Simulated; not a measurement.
# Cs2PdCl4 (P4/mmm), small polaron or free hole, part 3 of 3

Question: is an added hole in Cs2PdCl4 (P4/mmm) a free carrier or a small polaron? The trial puts it on one Cl atom. The model is a cell of 42 host atoms; several levels of theory are compared, with their cost.

Plane-wave PAW DFT, HSE06 form with 0.35 exact exchange; relaxation of all atoms of a supercell at fixed charge in a uniform background; PAW set soft_1.

So far. Step 4 (States in the gap, HSE06 (α = 0.35)): Uncorrected and at zero smearing, the relaxed cell lies 0.24 eV below the carrier in the undistorted cell. Step 5 (Placing the level against the band edges): Counted from the neutral cell, this state lies 0.11 eV below a free hole at the valence top.

In doubt: a hybrid run on one k-point (step 4), which bears on gaps, levels and energies.

**6. Koopmans check**

Level of this step: place-levels on HSE06 form with 0.35 exact exchange runs: charge-transition levels and formation energies with image-charge correction and potential alignment at the atomic sites; PAW set soft_1.

With the atoms held, the hole is filled again. If the energy is linear in the filling of the trapped state, its one-particle level equals the difference of the two total energies; the miss tells whether the cure for self-interaction is too weak or too strong.

Input file vertical.hyb.yaml:

```yaml
host:
  run: host.hyb.run
states: [qp1_M1_trap.hyb.run, q0_ideal.hyb.run]
geometry_from:
  qp1_M1_trap.hyb.run: qp1_M1_trap.hrelax_smeared.run
  q0_ideal.hyb.run: q0_ideal.hrelax.run
  host.hyb.run: host.hrelax.run
  qp1_M1_trap.hyb.at_q0.run: qp1_M1_trap.hrelax_smeared.run
chemical_potentials: {}
epsilon: [2.83, 2.83, 2.47]
static_epsilon: [5.24, 5.24, 4.62]
vertical:
  - { from: qp1_M1_trap.hyb.run, to: qp1_M1_trap.hyb.at_q0.run, alignment: { sites: { defect_position: [0.719469, 0.5, 0.666667] } } }
```

Command:

```bash
> dft place-levels vertical.hyb.yaml -- --threads 8 --pin off --max-ram 17899MiB
```

Numbers of over 12 decimals in the logs are rounded to 6 here.

The program printed:

```text
[...]
(+1/0) 0.114 eV above the valence edge, 4.004 eV under the conduction edge
formation energy of charge +1: -0.114 eV with the Fermi level at the valence edge
formation energy of charge 0: +0.000 eV with the Fermi level at the valence edge
vertical +1 to 0: -3.490 eV against the conduction edge, +0.628 eV against the valence edge
  from vertical[0].from (qp1_M1_trap.hyb.run) to vertical[0].to (qp1_M1_trap.hyb.at_q0.run): correction +0.012 eV (with +0.000 eV of the moments' energy among images, +0.000 omitted), at epsilon [2.83, 2.83, 2.47], the first's at [5.24, 5.24, 4.62]; [...]
  one-particle level at charge +1: +0.295 eV over the valence edge, correction -0.392 eV
  of that level: its mesh has one k-point along a cell vector, or a list of points, so that it can be tenths of an eV off: output.eigenstates.nscf_kmesh removes part of the error, and two divisions an axis in kpoints.mp_grid remove most of it
  one-particle level at charge 0: +0.995 eV over the valence edge, correction +0.416 eV
[...]
the defect's cells are sampled to repeats of 10.47 Å, like sampling
[...]
charge +1: by its potential at epsilon [2.83, 2.83, 2.47] it stands at 1.000 1.000 0.666, with an rms radius of about 1.5 Å (0.0 1.5 0.0 Å across the planes of the cell's vectors)
  charge 0: +0.000 eV for its dipole among its images, +0.000 omitted
[...]
of vertical[0].from (qp1_M1_trap.hyb.run): its only k-point is the zone centre, where a defect's energies can be off by tenths of an eV or more: see "From the zone centre to a mesh" in the quickstart; [...]
  of vertical[0].to (qp1_M1_trap.hyb.at_q0.run): its only k-point is the zone centre, where a defect's energies can be off by tenths of an eV or more: see "From the zone centre to a mesh" in the quickstart; [...]
```

Elapsed: 0.47 s, on 8 threads of Arm Neoverse V2, shared host.

For the trial state:

```csv
vertical level from total energies (eV),its correction (eV),one-particle level at charge +1 (eV),at charge 0 (eV)
0.63,0.01,0.29,0.99
```

All above the valence top and corrected for the images. The level at charge +1 misses the vertical level by 0.33 eV, less than the image corrections that enter it (-0.39 eV on the one-particle level, 0.01 eV on the vertical one), so the test is rough.

**7. Relaxing again with PBEsol**

As a control, the same structure relaxes without exact exchange or U. The start is the structure of HSE06 (α = 0.35).

Input file qp1_M1_trap.semirelax/input.yaml:

```yaml
crystal:
  checkpoint: "../qp1_M1_trap.hrelax_smeared.run"
  host: checkpoint
total_charge: 1
basis:
  ecutwfc: 420
  xc_grid: 2
hamiltonian:
  xc: pbesol
  pseudopotentials: { kind: paw, paw: { folder: soft_1 }, xc_functional: pbe }
kpoints:
  mp_grid: { grid: [1, 1, 1] }
magnetization:
  spin_polarized: true
  initial_magnetization: 1
  spin_locking: { lock_magnetization: hard }
scf:
  occupations: { method: fermi_dirac, width: 0.01 }
  max_iter: 80
output:
  forces: true
  charged_corrections:
    epsilon: [2.83, 2.83, 2.47]
    static_epsilon: [5.24, 5.24, 4.62]
    defect_position: [0.719469, 0.5, 0.666667]
relax:
  f_tol: 0.02
  max_steps: 60
  escape_saddle: false
checkpoint:
  read: "../qp1_M1_trap.hrelax_smeared.run"
  write: "../qp1_M1_trap.semirelax.run"
  compress: false
  write_wavefunctions: true
  write_every: 100000
```

Command:

```bash
> dft run input.yaml --threads 8 --pin off --max-ram 17899MiB --backend cpu --events-out ev --progress --plain --runs-dir out
```

Elapsed: 67 s, on 8 threads; peak memory 2.4 GiB; 8.4 min of CPU time.

The relaxation took 5 steps and gained 0.21 eV.

From the single point at the end of this step. The sizes of the moments in the atoms' spheres add to about 0.8 μB, shared by about 14 atoms in effect: the carrier has spread out.

No level is given here: the program refused to align this charged cell with the host.

**8. All levels of theory side by side**

```csv
level of theory,atoms,gap (eV),atoms that share the moment,localised,energy against the free hole (eV),Koopmans miss (eV),time for the trial state
HSE06 (α = 0.35) †,relaxed,4.12,2.2,yes,-0.11,-0.33,60 min
PBEsol,relaxed,-,about 14,no,-,-,78 s
```

† Here the hybrid relaxation or its single point carries a warning about the state that it reached (a narrow gap in its semilocal warm-up or between frontier levels), so a lower state with the carrier may exist.

**9. Summary of results**

```json
{"carrier localised (PBEsol)": "no", "state found, lowest state in doubt (HSE06 (α = 0.35))": "localised"}
```

**Reading.** With HSE06 (α = 0.35) the hole is localised, mostly on Pd33, and lies 0.11 eV below the free carrier: bound at this level, by a margin within the error of sampling and correction. That is 6.0 Å from the trial site: the carrier left it and was trapped elsewhere. The hybrid relaxation or its single point carries a warning about the state that it reached (a narrow gap in its semilocal warm-up or between frontier levels), so a lower state with the carrier may exist; the numbers describe the state found. Among the unlike neighbours of Pd33, the distance changes most, or as much as any, to Cl41, from 2.30 to 2.22 Å (HSE06 (α = 0.35)). The answer hangs on the method: localised after relaxing with HSE06 (α = 0.35), spread with PBEsol. Semilocal functionals favour spread carriers, so their answer alone decides nothing. The Koopmans misses (0.33 eV with HSE06 (α = 0.35)) allow no firm verdict on self-interaction, since the alignment is centred on the trial site, which the carrier left. A relaxation step took 8.3 min with HSE06 (α = 0.35) and 13 s with PBEsol. The point with the carrier in the undistorted cell ran without the search for lower states. One trial site was relaxed, so another site or form can lie lower. What this leaves open: sampling at the zone centre alone can move energies of charged and open-shell states by tenths of an eV or more in cells of this size; spin–orbit coupling, which can matter with heavy atoms, is left out.

[Logs are printed without paths, hosts, clocks, repeated set-up lines and the standing remarks that a program may print on its own settings, such as how far it seeks lower states.]

[Hosts, paths, dates, database ids (printed as entryN), source tags and the programs' standing remarks are cut or masked in the printed files.]

[For some hosts the program warned that the k-mesh of the response run may be too coarse for force constants and the static dielectric constant; such warnings are not shown here.]
